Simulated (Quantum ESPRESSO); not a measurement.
# CdF2: deformation potentials from strained cells

Aim: how do the band edges of CdF2 move and split under small strains? The cell was relaxed beforehand at this level; its volume lies 4.4 % under that of the starting entry.

Program: Quantum ESPRESSO 7.5. Level of theory: DFT LDA, scalar-relativistic, plane waves, GBRV ultrasoft pseudopotentials. Results are calculated unless marked as measured.

## Step 1: The structure

It takes space group Fm-3m (No. 225, cubic). Conventional cell: a = 5.307 Å, b = 5.307 Å, c = 5.307 Å, α = 90.00°, β = 90.00°, γ = 90.00°. Nearest to Cd lie 8 F at 2.30 Å. F has 4 Cd at 2.30 Å nearest. Farther neighbours and most contacts between anions are not listed.

## Step 2: Ground state

The self-consistent density of the unstrained cell, on which its band runs build.

scf.in

```
&control
   calculation = 'scf'
   prefix = 'x'
   outdir = './tmp'
   pseudo_dir = './pseudo'
   tprnfor = .true.
   tstress = .true.
/
&system
   ibrav = 0
   nat = 3
   ntyp = 2
   ecutwfc = 45.0
   ecutrho = 270.0
   occupations = 'fixed'
   nbnd = 15
/
&electrons
   conv_thr = 1.0d-12
   mixing_beta = 0.7
   electron_maxstep = 100
/
ATOMIC_SPECIES
 Cd    112.4140  Cd.upf
 F      18.9984  F.upf
CELL_PARAMETERS angstrom
     0.000000000    2.653749197    2.653749197
     2.653749197    0.000000000    2.653749197
     2.653749197    2.653749197    0.000000000
ATOMIC_POSITIONS crystal
 Cd     0.000000000   0.000000000   0.000000000
 F      0.250000000   0.250000000   0.250000000
 F      0.750000000   0.750000000   0.750000000
K_POINTS automatic
 6 6 6 0 0 0
```

Started as:

```console
$ OMP_NUM_THREADS=1 mpirun -n 4 pw.x -nk 4 -in scf.in > scf.out
```

What it wrote:

```text
Program PWSCF v.7.5

     This program is part of the open-source Quantum ESPRESSO suite
     for quantum simulation of materials; please cite
         "P. Giannozzi et al., J. Phys.:Condens. Matter 21 395502 (2009);
         "P. Giannozzi et al., J. Phys.:Condens. Matter 29 465901 (2017);
         "P. Giannozzi et al., J. Chem. Phys. 152 154105 (2020);
     in publications or presentations arising from this work. More details at

     Message from routine setup:
[...]
Computing stress (Cartesian axis) and pressure

     negative rho (up, down):  2.076E-02 0.000E+00
          total   stress  (Ry/bohr**3)                   (kbar)     P=        0.74
   0.00000503   0.00000000   0.00000000            0.74        0.00        0.00
   0.00000000   0.00000503   0.00000000            0.00        0.74        0.00
   0.00000000   0.00000000   0.00000503            0.00        0.00        0.74

     Writing all to output data dir ./tmp/x.save/ :
     XML data file, charge density, pseudopotentials, collected wavefunctions

   JOB DONE.
[key lines of the parts left out:]
!    total energy              =    -211.79245036 Ry
convergence has been achieved in  10 iterations
```

Wall time 2.3 s (4 MPI ranks of Arm Neoverse V2, shared host); peak memory 0.09 GiB; 8.8 s of CPU time.

Numbers from this step:

| Quantity | Value |
| --- | --- |
| free energy | -2881.5831 eV |
| energy per atom | -960.5277 eV |
| volume per atom | 12.46 Å³ |
| pressure | 0.074 GPa |
| gap on the ground-state mesh | 2.934 eV |

At this level the gap is 2.93 eV on the k-mesh of the self-consistent run, which can miss the band edges.

## Step 3: Effective masses

The curvature is taken from levels at small steps around each extremum, in 13 directions and at two step lengths.

bands.in

```
&control
  verbosity = 'high'
   calculation = 'bands'
   prefix = 'x'
   outdir = './tmp'
   pseudo_dir = './pseudo'
/
&system
  nbnd = 22
   ibrav = 0
   nat = 3
   ntyp = 2
   ecutwfc = 45.0
   ecutrho = 270.0
   occupations = 'fixed'
/
&electrons
  diago_full_acc = .true.
  diago_thr_init = 1.0d-9
   conv_thr = 1.0d-12
   mixing_beta = 0.7
   electron_maxstep = 100
/
ATOMIC_SPECIES
 Cd    112.4140  Cd.upf
 F      18.9984  F.upf
CELL_PARAMETERS angstrom
     0.000000000    2.653749197    2.653749197
     2.653749197    0.000000000    2.653749197
     2.653749197    2.653749197    0.000000000
ATOMIC_POSITIONS crystal
 Cd     0.000000000   0.000000000   0.000000000
 F      0.250000000   0.250000000   0.250000000
 F      0.750000000   0.750000000   0.750000000
K_POINTS crystal
 159
   0.000000000  0.000000000  0.000000000 1
   0.000000000  0.003378858  0.003378858 1
   0.003378858  0.000000000  0.003378858 1
   0.003378858  0.003378858  0.000000000 1
   0.002389214  0.002389214  0.004778427 1
  -0.002389214  0.002389214  0.000000000 1
   0.002389214  0.004778427  0.002389214 1
  -0.002389214  0.000000000  0.002389214 1
      [... 151 more points cut here ...]
```

Started as:

```console
$ OMP_NUM_THREADS=1 mpirun -n 4 pw.x -nk 4 -in bands.in > bands.out
```

What it wrote:

```text
[banner, memory and clock lines left out]
Program PWSCF v.7.5

     Atomic positions and unit cell read from directory:
     ./tmp/x.save/

     Message from routine setup:
     using ibrav=0 with symmetry is DISCOURAGED, use correct ibrav instead

     G-vector sticks info

     bravais-lattice index     =            0
     lattice parameter (alat)  =       7.0921  a.u.
     unit-cell volume          =     252.2355 (a.u.)^3
     number of atoms/cell      =            3
     number of atomic types    =            2
     number of electrons       =        26.00
[...]
k =-0.0000 0.0048 0.0000 (  1243 PWs)   bands (ev):

[...]
17.4606  22.4681  24.9553  24.9565  28.7021  28.7028

          k = 0.0000-0.0000 0.0048 (  1243 PWs)   bands (ev):

[...]
17.4606  22.4681  24.9553  24.9565  28.7021  28.7028

     [... levels at further points cut ...]
          k = 0.0103-0.0103-0.0103 (  1249 PWs)   bands (ev):

   -15.7663 -14.4539  -0.7930  -0.7930  -0.7913   0.7124   0.7124   3.8231
     3.8308   3.8308   4.6017   4.6026   4.6026   7.9150  17.4476  17.4640
    17.4640  22.4854  24.9492  24.9492  28.7007  28.7019

     XML data file, pseudopotentials, collected wavefunctions
```

Wall time 13 s (4 MPI ranks); peak memory 0.09 GiB; 51 s of CPU time.

Numbers from this step:

```yaml
gap: 2.913 eV
least_direct_gap_at_the_extrema: 3.303 eV
```

Principal masses from central differences at 0.008 and 0.03 1/Å; none where several bands meet, where no mass tensor could be fitted or where the gap at the point is too small for a parabola; 0.04 and 0.08 1/Å away from Γ, extrapolated to zero step, since the plane-wave count jumps with k. Band extrema:

```csv
band,point,k1,k2,k3,valleys in the zone,degeneracy,E - E_VBM (eV),direct gap there (eV),m1 (m_e),m2 (m_e),m3 (m_e),DOS mass of one valley (m_e),conductivity mass (m_e),non-parabolicity (1/eV)
conduction,Γ,0,0,0,1,1,2.913,3.303,0.366,0.366,0.366,0.366,0.366,-
valence,W,0.25,-0.5,-0.25,6,1,0,8.149,2.18,2.18,6.41,3.13,2.8,-
valence,Γ,0,0,0,1,3,-0.3903,3.303,-,-,-,-,-,-
```

The refined gap is 2.913 eV, 22 meV under the value on the ground-state mesh, which misses an extremum.

## Step 4: Ground state of the strained cell: uniform, +1 %

Uniform scaling of the cell gives the volume potentials and the stiffness against it.

The cell differs from the one that the last finished run ended in (a 3.753 → 3.790 Å, b 3.753 → 3.790 Å, c 3.753 → 3.790 Å).

scf.in, as its differences from that of step 2:

```diff
@@ -18,3 +18,3 @@
 &electrons
-   conv_thr = 1.0d-12
+   conv_thr = 1.0d-10
    mixing_beta = 0.7
@@ -26,5 +26,5 @@
 CELL_PARAMETERS angstrom
-     0.000000000    2.653749197    2.653749197
-     2.653749197    0.000000000    2.653749197
-     2.653749197    2.653749197    0.000000000
+     0.000000000    2.680286689    2.680286689
+     2.680286689    0.000000000    2.680286689
+     2.680286689    2.680286689    0.000000000
 ATOMIC_POSITIONS crystal
```

Started as:

```console
$ OMP_NUM_THREADS=1 mpirun -n 4 pw.x -nk 4 -in scf.in > scf.out
```

What it wrote:

```text
[banner, memory and clock lines left out]
Program PWSCF v.7.5

     Message from routine setup:
     using ibrav=0 with symmetry is DISCOURAGED, use correct ibrav instead

     G-vector sticks info

     bravais-lattice index     =            0
     lattice parameter (alat)  =       7.1630  a.u.
     unit-cell volume          =     259.8785 (a.u.)^3
     number of atoms/cell      =            3
     number of atomic types    =            2
     number of electrons       =        26.00
[...]
Total force =     0.000000     Total SCF correction =     0.000000

     Computing stress (Cartesian axis) and pressure

     negative rho (up, down):  2.088E-02 0.000E+00
          total   stress  (Ry/bohr**3)                   (kbar)     P=      -34.57
  -0.00023501  -0.00000000  -0.00000000          -34.57       -0.00       -0.00
  -0.00000000  -0.00023501  -0.00000000           -0.00      -34.57       -0.00
  -0.00000000  -0.00000000  -0.00023501           -0.00       -0.00      -34.57

     XML data file, charge density, pseudopotentials, collected wavefunctions
[key lines of the parts left out:]
!    total energy              =    -211.79157803 Ry
convergence has been achieved in   9 iterations
```

Run time: 2.2 s. Hardware: 4 MPI ranks; peak memory 0.31 GiB; 8.6 s of CPU time.

The run ends at a pressure of -3.46 GPa.

## Step 5: Strained cell: uniform, +1 %

The levels at the band extrema in this cell.

bands.in

```
&control
  verbosity = 'high'
   calculation = 'bands'
   prefix = 'x'
   outdir = './tmp'
   pseudo_dir = './pseudo'
/
&system
  nbnd = 19
   ibrav = 0
   nat = 3
   ntyp = 2
   ecutwfc = 45.0
   ecutrho = 270.0
   occupations = 'fixed'
/
&electrons
  diago_full_acc = .true.
  diago_thr_init = 1.0d-9
   conv_thr = 1.0d-10
   mixing_beta = 0.7
   electron_maxstep = 100
/
ATOMIC_SPECIES
 Cd    112.4140  Cd.upf
 F      18.9984  F.upf
CELL_PARAMETERS angstrom
     0.000000000    2.680286689    2.680286689
     2.680286689    0.000000000    2.680286689
     2.680286689    2.680286689    0.000000000
ATOMIC_POSITIONS crystal
 Cd     0.000000000   0.000000000   0.000000000
 F      0.250000000   0.250000000   0.250000000
 F      0.750000000   0.750000000   0.750000000
K_POINTS crystal
 4
   0.000000000  0.000000000  0.000000000 1
  -0.250000309  0.500000000  0.249999691 1
   0.500000000 -0.250000309  0.249999691 1
  -0.250000309  0.249999691  0.500000000 1
```

Started as:

```console
$ OMP_NUM_THREADS=1 mpirun -n 4 pw.x -nk 4 -in bands.in > bands.out
```

What it wrote:

```text
[banner, memory and clock lines left out]
Program PWSCF v.7.5

     Atomic positions and unit cell read from directory:
     ./tmp/x.save/

     Message from routine setup:
     using ibrav=0 with symmetry is DISCOURAGED, use correct ibrav instead

     G-vector sticks info

     bravais-lattice index     =            0
     lattice parameter (alat)  =       7.1630  a.u.
     unit-cell volume          =     259.8785 (a.u.)^3
     number of atoms/cell      =            3
     number of atomic types    =            2
     number of electrons       =        26.00
[...]
16.9023  21.7759  24.3123

          k = 0.7071-0.3536 0.0000 (  1316 PWs)   bands (ev):

   -15.3445 -15.3445  -0.5161  -0.1540  -0.0318   0.1168   0.1168   0.9889
[...]
16.0221  20.5594  23.5546

          k =-0.3536 0.7071 0.0000 (  1316 PWs)   bands (ev):

[...]
16.0221  20.5594  23.5546

          k = 0.7071 0.0000-0.3536 (  1316 PWs)   bands (ev):

   -15.3445 -15.3445  -0.5161  -0.1540  -0.0318   0.1168   0.1168   0.9889
     1.9145   2.9566   2.9566   3.8840   4.5637  12.4652  15.6706  16.0221
    16.0221  20.5594  23.5546

     XML data file, pseudopotentials, collected wavefunctions
```

Wall time 1 s (4 MPI ranks); peak memory 0.31 GiB; 3.8 s of CPU time.

From the highest filled level of the list; bands 1 to 13 are filled. Levels at the listed points:

```csv
k1,k2,k3,band 11 (eV),band 12 (eV),band 13 (eV),band 14 (eV),band 15 (eV),band 16 (eV)
0,0,0,-0.4335,-0.4335,-0.4335,2.809,12.34,12.34
-0.25,0.5,0.25,-1.607,-0.6797,0,7.902,11.11,11.46
0.5,-0.25,0.25,-1.607,-0.6797,0,7.902,11.11,11.46
-0.25,0.25,0.5,-1.607,-0.6797,0,7.902,11.11,11.46
```

## Step 6: Ground state of the strained cell: uniform, -1 %

The opposite sign, so that central differences cancel the even orders.

The cell differs from the one that the last finished run ended in (a 3.790 → 3.715 Å, b 3.790 → 3.715 Å, c 3.790 → 3.715 Å).

scf.in, as its differences from that of step 4:

```diff
@@ -26,5 +26,5 @@
 CELL_PARAMETERS angstrom
-     0.000000000    2.680286689    2.680286689
-     2.680286689    0.000000000    2.680286689
-     2.680286689    2.680286689    0.000000000
+     0.000000000    2.627211705    2.627211705
+     2.627211705    0.000000000    2.627211705
+     2.627211705    2.627211705    0.000000000
 ATOMIC_POSITIONS crystal
```

Started as:

```console
$ OMP_NUM_THREADS=1 mpirun -n 4 pw.x -nk 4 -in scf.in > scf.out
```

What it wrote:

```text
[banner, memory and clock lines left out]
Program PWSCF v.7.5

     Message from routine setup:
     using ibrav=0 with symmetry is DISCOURAGED, use correct ibrav instead

     G-vector sticks info

     bravais-lattice index     =            0
     lattice parameter (alat)  =       7.0212  a.u.
     unit-cell volume          =     244.7439 (a.u.)^3
     number of atoms/cell      =            3
     number of atomic types    =            2
     number of electrons       =        26.00
[...]
Total force =     0.000000     Total SCF correction =     0.000000

     Computing stress (Cartesian axis) and pressure

     negative rho (up, down):  2.062E-02 0.000E+00
          total   stress  (Ry/bohr**3)                   (kbar)     P=       42.02
   0.00028565  -0.00000000  -0.00000000           42.02       -0.00       -0.00
  -0.00000000   0.00028565  -0.00000000           -0.00       42.02       -0.00
  -0.00000000  -0.00000000   0.00028565           -0.00       -0.00       42.02

     XML data file, charge density, pseudopotentials, collected wavefunctions
[key lines of the parts left out:]
!    total energy              =    -211.79135831 Ry
convergence has been achieved in  10 iterations
```

Run time: 2.5 s. Hardware: 4 MPI ranks; peak memory 0.31 GiB; 9.7 s of CPU time.

The run ends at a pressure of 4.20 GPa.

## Step 7: Strained cell: uniform, -1 %

bands.in, as its differences from that of step 5:

```diff
@@ -27,5 +27,5 @@
 CELL_PARAMETERS angstrom
-     0.000000000    2.680286689    2.680286689
-     2.680286689    0.000000000    2.680286689
-     2.680286689    2.680286689    0.000000000
+     0.000000000    2.627211705    2.627211705
+     2.627211705    0.000000000    2.627211705
+     2.627211705    2.627211705    0.000000000
 ATOMIC_POSITIONS crystal
```

Started as:

```console
$ OMP_NUM_THREADS=1 mpirun -n 4 pw.x -nk 4 -in bands.in > bands.out
```

What it wrote:

```text
[banner, memory and clock lines left out]
Program PWSCF v.7.5

     Atomic positions and unit cell read from directory:
     ./tmp/x.save/

     Message from routine setup:
     using ibrav=0 with symmetry is DISCOURAGED, use correct ibrav instead

     G-vector sticks info

     bravais-lattice index     =            0
     lattice parameter (alat)  =       7.0212  a.u.
     unit-cell volume          =     244.7439 (a.u.)^3
     number of atoms/cell      =            3
     number of atomic types    =            2
     number of electrons       =        26.00
[...]
18.0372  23.1840  25.6243

          k = 0.7071-0.3536 0.0000 (  1232 PWs)   bands (ev):

   -14.7431 -14.7431   0.1229   0.4790   0.8000   0.9494   0.9494   1.7771
[...]
17.3313  22.0154  24.8649

          k =-0.3536 0.7071 0.0000 (  1232 PWs)   bands (ev):

[...]
17.3313  22.0154  24.8649

          k = 0.7071 0.0000-0.3536 (  1232 PWs)   bands (ev):

   -14.7431 -14.7431   0.1229   0.4790   0.8000   0.9494   0.9494   1.7771
     2.6960   3.7200   3.7200   4.6165   5.4450  13.8457  16.6894  17.3313
    17.3313  22.0154  24.8649

     XML data file, pseudopotentials, collected wavefunctions
```

It took 1.1 s on 4 MPI ranks; peak memory 0.31 GiB; 3.9 s of CPU time.

From the highest filled level of the list; bands 1 to 13 are filled. Levels at the listed points:

```csv
k1,k2,k3,band 11 (eV),band 12 (eV),band 13 (eV),band 14 (eV),band 15 (eV),band 16 (eV)
0,0,0,-0.3436,-0.3436,-0.3436,3.018,12.59,12.59
-0.25,0.5,0.25,-1.725,-0.8285,0,8.401,11.24,11.89
0.5,-0.25,0.25,-1.725,-0.8285,0,8.401,11.24,11.89
-0.25,0.25,0.5,-1.725,-0.8285,0,8.401,11.24,11.89
```

## Step 8: Ground state of the strained cell: along z, +1 %

A stretch along z lowers the symmetry: it can split degenerate edges and shift valleys on the z axis against those on x and y.

The cell differs from the one that the last finished run ended in (a 3.715 → 3.772 Å, b 3.715 → 3.772 Å, c 3.715 → 3.753 Å, γ 60.0 → 59.7°).

scf.in, as its differences from that of step 6:

```diff
@@ -26,5 +26,5 @@
 CELL_PARAMETERS angstrom
-     0.000000000    2.627211705    2.627211705
-     2.627211705    0.000000000    2.627211705
-     2.627211705    2.627211705    0.000000000
+     0.000000000    2.653749197    2.680286689
+     2.653749197    0.000000000    2.680286689
+     2.653749197    2.653749197    0.000000000
 ATOMIC_POSITIONS crystal
```

Started as:

```console
$ OMP_NUM_THREADS=1 mpirun -n 4 pw.x -nk 4 -in scf.in > scf.out
```

What it wrote:

```text
[banner, memory and clock lines left out]
Program PWSCF v.7.5

     Message from routine setup:
     using ibrav=0 with symmetry is DISCOURAGED, use correct ibrav instead

     G-vector sticks info

     bravais-lattice index     =            0
     lattice parameter (alat)  =       7.1276  a.u.
     unit-cell volume          =     254.7579 (a.u.)^3
     number of atoms/cell      =            3
     number of atomic types    =            2
     number of electrons       =        26.00
[...]
Total force =     0.000000     Total SCF correction =     0.000000

     Computing stress (Cartesian axis) and pressure

     negative rho (up, down):  2.080E-02 0.000E+00
          total   stress  (Ry/bohr**3)                   (kbar)     P=      -11.62
  -0.00005327   0.00000000  -0.00000000           -7.84        0.00       -0.00
   0.00000000  -0.00005327   0.00000000            0.00       -7.84        0.00
  -0.00000000   0.00000000  -0.00013035           -0.00        0.00      -19.17

     XML data file, charge density, pseudopotentials, collected wavefunctions
[key lines of the parts left out:]
!    total energy              =    -211.79229987 Ry
convergence has been achieved in   9 iterations
```

Elapsed: 3.1 s, on 4 MPI ranks; peak memory 0.31 GiB.

The run ends at a pressure of -1.16 GPa.

## Step 9: Strained cell: along z, +1 %

bands.in, as its differences from that of step 7:

```diff
@@ -27,5 +27,5 @@
 CELL_PARAMETERS angstrom
-     0.000000000    2.627211705    2.627211705
-     2.627211705    0.000000000    2.627211705
-     2.627211705    2.627211705    0.000000000
+     0.000000000    2.653749197    2.680286689
+     2.653749197    0.000000000    2.680286689
+     2.653749197    2.653749197    0.000000000
 ATOMIC_POSITIONS crystal
```

Started as:

```console
$ OMP_NUM_THREADS=1 mpirun -n 4 pw.x -nk 4 -in bands.in > bands.out
```

What it wrote:

```text
[banner, memory and clock lines left out]
Program PWSCF v.7.5

     Atomic positions and unit cell read from directory:
     ./tmp/x.save/

     Message from routine setup:
     using ibrav=0 with symmetry is DISCOURAGED, use correct ibrav instead

     G-vector sticks info

     bravais-lattice index     =            0
     lattice parameter (alat)  =       7.1276  a.u.
     unit-cell volume          =     254.7579 (a.u.)^3
     number of atoms/cell      =            3
     number of atomic types    =            2
     number of electrons       =        26.00
[...]
17.2885  22.2349  24.6276

          k = 0.7107-0.3553 0.0000 (  1284 PWs)   bands (ev):

   -15.1622 -15.1354  -0.3006   0.0717   0.2331   0.3949   0.3995   1.2236
[...]
16.4771  21.0671  24.0177

          k =-0.3553 0.7107 0.0000 (  1284 PWs)   bands (ev):

[...]
16.4771  21.0671  24.0177

          k = 0.7107 0.0000-0.3518 (  1300 PWs)   bands (ev):

   -15.1479 -15.1479  -0.3054   0.0404   0.2571   0.3798   0.3798   1.2626
     2.1497   3.2042   3.2042   4.1479   4.8546  12.9092  16.0423  16.4208
    16.4208  20.9607  23.9124

     XML data file, pseudopotentials, collected wavefunctions
```

Run time: 1 s. Hardware: 4 MPI ranks; peak memory 0.31 GiB.

From the highest filled level of the list; bands 1 to 13 are filled. Levels at the listed points:

```csv
k1,k2,k3,band 11 (eV),band 12 (eV),band 13 (eV),band 14 (eV),band 15 (eV),band 16 (eV)
0,0,0,-0.4223,-0.4223,-0.3913,2.87,12.41,12.41
-0.25,0.5,0.25,-1.648,-0.7454,-0.0084,8.06,11.13,11.59
0.5,-0.25,0.25,-1.648,-0.7454,-0.0084,8.06,11.13,11.59
-0.25,0.25,0.5,-1.65,-0.7068,0,8.055,11.19,11.57
```

(Part 1 of 2 ends here.)

[Launcher and loader lines and one remark on files are left out of these logs.]

[Logs are printed without paths, hosts, clocks, repeated set-up lines and the standing remarks that a program may print on its own settings, such as how far it seeks lower states.]

[Hosts, paths, dates, database ids (printed as entryN), source tags and the programs' standing remarks are cut or masked in the printed files.]
